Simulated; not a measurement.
**Band gap of GaS (layers cut from the bulk crystal) from density functionals to GW**

Aim: the gap of GaS (layers cut from the bulk crystal) at several levels of theory on one structure, with the time that each takes.

Program: an electronic-structure code. Level of theory: density functionals, hybrids and G0W0, plane waves, PAW. Results are calculated unless marked as measured.

Report form: the programs' logs are mostly left out.

### Step 1. The starting structure

The cell holds 4 atoms: 2 S and 2 Ga. Its edges and angles: a = 3.592 Å, b = 3.592 Å, c = 32.500 Å, α = 90.0°, β = 90.0°, γ = 120.0°. It derives from GaS. Vacuum lies along c.

The structure was relaxed with PBE-D3(BJ). At the settings of the band run the largest force is still 0.08 eV/Å. The runs that relaxed it are not among those shown. The Coulomb interaction is cut off across the vacuum.

The logs state that the PAW files were generated under PBE.

### Step 2. PBE on the 6×6×1 mesh

Levels along a band path and on the mesh show where this functional puts the band edges.

This step: DFT, PBE, plane waves, PAW; PAW set soft_1.

input.yaml

```yaml
crystal:
  lattice:
    - [3.5916923654, 0.0, 0.0]
    - [-1.7958461827, 3.110496831, 0.0]
    - [0.0, 0.0, 32.5]
  atoms:
    - { symbol: S, position: [0.6666666667, 0.3333333333, 0.4286918866] }
    - { symbol: Ga, position: [0.3333333333, 0.6666666667, 0.4623077254] }
    - { symbol: Ga, position: [0.3333333333, 0.6666666667, 0.5376922746] }
    - { symbol: S, position: [0.6666666667, 0.3333333333, 0.5713081134] }
  periodic: [true, true, false]
kpoints:
  mp_grid: { grid: [6, 6, 1] }
  band_path:
    path:
      - [0, 0, 0]
      - [0.5, 0, 0]
      - [0.3333333333333, 0.3333333333333, 0]
      - [0, 0, 0]
    npoints: 10
hamiltonian:
  xc: pbe
  pseudopotentials: { kind: paw, paw: { folder: soft_1 } }
scf:
  occupations: { method: fermi_dirac, width: 0.02 }
  n_extra_bands: 5
output:
  eigenvalues: true
  forces: true
  stress: true
  write_density: true
  write_potential: true
  elf: true
  volumetric_format: npy
```

On the command line:

```console
$ dft run input.yaml --threads 4 --pin off --max-ram 17510MiB --backend cpu --events-out ev --progress --plain --runs-dir out
```

It took 4.7 s on 4 threads of Arm Neoverse V2, shared host; peak memory 0.61 GiB; 18 s of CPU time.

This step gave:

```
filled bands                    : 19
gap                             : 2.537 eV
valence top at                  : k = (0.100, 0.100, 0.000)
conduction bottom at            : M
least direct gap                : 2.713 eV
cell height                     : 32.5 Å
thickness between outer atoms   : 4.635 Å
ionisation potential (top face) : 6.263 eV
electron affinity (top face)    : 3.725 eV
```

Over mesh and path the gap is 2.537 eV, from k = (0.100, 0.100, 0.000) to k = (0.500, 0.000, 0.000). The least direct gap found is 2.713 eV, at k = Γ. On the 6×6×1 mesh alone the same run gives 2.543 eV, so that mesh misses an edge of PBE: 2.543 − 2.537 = +0.006 eV.

### Step 3. PBE+SOC on the 6×6×1 mesh

This run has two-component orbitals with spin-orbit coupling.

This step: DFT, PBE with spin-orbit coupling, plane waves, PAW; PAW set soft_1.

input.yaml

```yaml
crystal:
  lattice:
    - [3.5916923654, 0.0, 0.0]
    - [-1.7958461827, 3.110496831, 0.0]
    - [0.0, 0.0, 32.5]
  atoms:
    - { symbol: S, position: [0.6666666667, 0.3333333333, 0.4286918866] }
    - { symbol: Ga, position: [0.3333333333, 0.6666666667, 0.4623077254] }
    - { symbol: Ga, position: [0.3333333333, 0.6666666667, 0.5376922746] }
    - { symbol: S, position: [0.6666666667, 0.3333333333, 0.5713081134] }
  periodic: [true, true, false]
kpoints:
  mp_grid: { grid: [6, 6, 1] }
  band_path:
    path:
      - [0.0, 0.0, 0.0]
      - [0.5, 0.0, 0.0]
      - [0.3333333333, 0.3333333333, 0.0]
      - [0.1, 0.1, 0.0]
    npoints: 1
hamiltonian:
  xc: pbe
  pseudopotentials: { kind: paw_fr, paw: { folder: soft_1 } }
scf:
  occupations: { method: fixed }
  n_extra_bands: 10
magnetization:
  noncollinear: true
  spin_orbit: true
output:
  eigenvalues: true
  forces: true
  stress: true
```

Run time: 15 s. Hardware: 4 threads; peak memory 1.6 GiB; 59 s of CPU time.

This step gave:

* gap: 2.535 eV
* valence top at: k = (0.100, 0.100, 0.000)
* conduction bottom at: M
* least direct gap: 2.710 eV
* cell height: 32.5 Å
* thickness between outer atoms: 4.635 Å
* ionisation potential (top face): 6.260 eV
* electron affinity (top face): 3.725 eV

Over mesh and listed points the gap is 2.535 eV, from k = (0.100, 0.100, 0.000) to k = (0.500, 0.000, 0.000). The least direct gap found is 2.710 eV, at k = Γ. On the 6×6×1 mesh alone the same run gives 2.542 eV, so that mesh misses an edge of PBE+SOC: 2.542 − 2.535 = +0.007 eV. PBE+SOC against PBE: 2.535 − 2.537 = −0.002 eV, with the same mesh, set of files (read in its fully relativistic form for the spin-orbit run) and cutoff, and both edges at the same k points. The spin-orbit run sees mesh and listed points alone, so its gap is an upper bound: the coupling can move an edge off these points, the more so as this crystal has no centre of inversion, and the change over the zone, its sign included where it is small, is not known.

### Step 4. HSE06 on the 6×6×1 mesh

HSE06 mixes in a quarter of exact exchange at short range.

This step: DFT, HSE06, plane waves, PAW; PAW set soft_1.

input.yaml, as its differences from that of step 3:

```diff
@@ -21,13 +21,8 @@
 hamiltonian:
-  xc: pbe
-  pseudopotentials: { kind: paw_fr, paw: { folder: soft_1 } }
+  xc: hse06
+  pseudopotentials: { kind: paw, paw: { folder: soft_1 } }
 scf:
   occupations: { method: fixed }
-  n_extra_bands: 10
-magnetization:
-  noncollinear: true
-  spin_orbit: true
+  n_extra_bands: 5
 output:
   eigenvalues: true
-  forces: true
-  stress: true
```

The job ended after 65 s (4 threads; peak memory 4.7 GiB).

Numbers from this step:

| Quantity | Value |
| --- | --- |
| gap | 3.298 eV |
| valence top at | k = (0.100, 0.100, 0.000) |
| conduction bottom at | M |
| least direct gap | 3.737 eV |
| ionisation potential (top face) | 6.871 eV |
| electron affinity (top face) | 3.573 eV |
| exact-exchange fraction | 0.25 |

Over mesh and listed points the gap is 3.298 eV, from k = (0.100, 0.100, 0.000) to k = (0.500, 0.000, 0.000). The least direct gap found is 3.737 eV, at k = Γ. On the 6×6×1 mesh alone the same run gives 3.303 eV, so that mesh misses an edge of HSE06: 3.303 − 3.298 = +0.005 eV. HSE06 against PBE: 3.298 − 2.537 = +0.761 eV, with the same mesh, files and cutoff, and both edges at the same k points.

### Step 5. G0W0@PBE, 6×6×1 mesh, 291 empty bands, screening to 50 eV, PAW set soft_1 files

G0W0 replaces the xc potential by a self-energy built once from the orbitals of the start. Levels are corrected in the window of bands that the input names, at points of the mesh.

This step: G0W0 on PBE, plane waves, PAW; PAW set soft_1.

input.yaml, as its differences from that of step 4:

```diff
@@ -13,11 +13,4 @@
   mp_grid: { grid: [6, 6, 1] }
-  band_path:
-    path:
-      - [0.0, 0.0, 0.0]
-      - [0.5, 0.0, 0.0]
-      - [0.3333333333, 0.3333333333, 0.0]
-      - [0.1, 0.1, 0.0]
-    npoints: 1
 hamiltonian:
-  xc: hse06
+  xc: pbe
   pseudopotentials: { kind: paw, paw: { folder: soft_1 } }
@@ -25,4 +18,8 @@
   occupations: { method: fixed }
-  n_extra_bands: 5
-output:
-  eigenvalues: true
+  convergence: { dr2_threshold: 1.0e-10 }
+gw:
+  n_empty_bands: 291
+  ecut_chi: 50.0
+  qp_bands: [v2, c2]
+  qp_kpoints: band_edges
+  screening: { model: contour_deformation }
```

Run time: 2 min. Hardware: 4 threads; peak memory 2.8 GiB.

This step gave:

```yaml
bands_summed: 310
plane_waves_in_the_screening_matrix: 277
g0w0_gap_over_the_corrected_points: 3.788 eV
k_of_the_valence_top: 0, 0.1667, 0
k_of_the_conduction_bottom: 0, -0.5, 0
starting_gap_on_the_mesh: 2.543 eV
z_at_the_valence_top: 0.7639
z_at_the_conduction_bottom: 0.7883
least_direct_g0w0_gap_over_the_corrected_points: 4.380 eV
```

Over all 7 irreducible mesh points the G0W0 gap is 3.788 eV, from k = (0.000, 0.167, 0.000) to k = (0.000, -0.500, 0.000). The PBE gap of this run on the mesh is 2.543 eV. The two states that bound the G0W0 gap lie that far apart at the start, so the correction of the gap is 3.788 − 2.543 = +1.245 eV.

### Step 6. The ladder

Each gap is the least one over the points named; times are wall times on shared hosts, not benchmarks. A G0W0 time includes the run's own self-consistent start. Runs with listed points see these and the mesh alone, so an edge that moves elsewhere is missed. Rows marked * are further runs, not shown as steps, whose inputs differ from the G0W0 step on the same start in the columns given; solver thresholds can differ too. Symmetry makes (0.500, 0.000, 0.000) and (0.000, -0.500, 0.000) one point.

| level | mesh | files, cutoff | bands summed, screening | points | gap (eV) | valence top | conduction bottom | least direct gap (eV) | time |
| --- | --- | --- | --- | --- | --- | --- | --- | --- | --- |
| PBE | 6×6×1 | soft_1 PAW, 420 eV | - | mesh and path | 2.537 | (0.100, 0.100, 0.000) | (0.500, 0.000, 0.000) | 2.713 | 4.7 s |
| PBE+SOC | 6×6×1 | soft_1 PAW, 420 eV | - | mesh and listed points | 2.535 | (0.100, 0.100, 0.000) | (0.500, 0.000, 0.000) | 2.710 | 15 s |
| HSE06 | 6×6×1 | soft_1 PAW, 420 eV | - | mesh and listed points | 3.298 | (0.100, 0.100, 0.000) | (0.500, 0.000, 0.000) | 3.737 | 65 s |
| G0W0@PBE* | 6×6×1 | soft_1 PAW, 420 eV | 141, 28 eV | all 7 irreducible mesh points | 3.723 | (0.000, 0.167, 0.000) | (0.000, -0.500, 0.000) | 4.390 | 33 s |
| G0W0@PBE | 6×6×1 | soft_1 PAW, 420 eV | 310, 50 eV | all 7 irreducible mesh points | 3.788 | (0.000, 0.167, 0.000) | (0.000, -0.500, 0.000) | 4.380 | 2 min |

### Step 7. Outcome

```
PBE, over mesh and path                                         : 2.537 eV
PBE+SOC, over mesh and listed points                            : 2.535 eV
HSE06, over mesh and listed points                              : 3.298 eV
G0W0@PBE (310 bands, 6×6×1), over all 7 irreducible mesh points : 3.788 eV
known limits                                                    : finite bands, screening cutoff and k mesh; no spin-orbit coupling in G0W0; d shells not analysed; screening cutoff under 40 eV in some runs
```

In words: The rows run from 2.535 eV (PBE+SOC) to 3.788 eV (G0W0@PBE (310 bands, 6×6×1)). They differ in bands and screening cutoff of G0W0 and the points over which the gap was sought as well as in level, so only pairs that share these are like for like. PBE+SOC against PBE: 2.535 − 2.537 = −0.002 eV, with the same mesh, set of files (read in its fully relativistic form for the spin-orbit run) and cutoff, and both edges at the same k points. The spin-orbit run sees mesh and listed points alone, so its gap is an upper bound: the coupling can move an edge off these points, the more so as this crystal has no centre of inversion, and the change over the zone, its sign included where it is small, is not known. HSE06 against PBE: 3.298 − 2.537 = +0.761 eV, with the same mesh, files and cutoff, and both edges at the same k points. G0W0@PBE (310 bands, 6×6×1) moves the gap of its own start on the mesh by 3.788 − 2.543 = +1.245 eV, between the same two levels. Over mesh and path, PBE puts the valence top at k = (0.100, 0.100, 0.000), where no G0W0 correction was computed. The G0W0 gap over the whole zone is therefore not known from this run; at its settings it can only be equal to or under the 3.788 eV found, and no correction is carried over from another point. For the start itself the gap is 2.537 eV over mesh and path and 2.543 eV on the mesh of the G0W0 run. What spin-orbit coupling does to the G0W0 levels was not computed, so no sum with the G0W0 gap is formed. For G0W0@PBE: from 141 bands and 28 eV to 310 bands and 50 eV the gap moves by 3.788 − 3.723 = +0.065 eV; bands and screening cutoff rise together, so their parts are not told apart. Two runs can't test a law of convergence, so the limit is not known. The G0W0 runs are scalar-relativistic. One-shot GW is known to converge slowly in bands for compounds with shallow d shells. The cell holds Ga; the filling of the d shell and its place against the gap were not analysed here. No pair of G0W0 runs that differ in the mesh alone is shown (6×6×1 is a supercell whose nearest images lie 22 Å apart), so the error from the mesh is not known here. G0W0 is shown with one set of atomic data (soft_1 PAW), so the error from the files is not known here. A screening cutoff under 40 eV is crude: G0W0@PBE with 141 bands at 28 eV.

[Paths, hosts, dates, memory and timing lines, banners, echoed tables and standing remarks are left out of the program output.]

[Logs are printed without paths, hosts, clocks, repeated set-up lines and the standing remarks that a program may print on its own settings, such as how far it seeks lower states.]

[Runs of the session that timed out or met a known fault of the program may be left out.]

[Cells called generated may have been cut or substituted from an entry of the Crystallography Open Database or the Materials Project.]

[Hosts, paths, dates, database ids (printed as entryN), source tags and the programs' standing remarks are cut or masked in the printed files.]
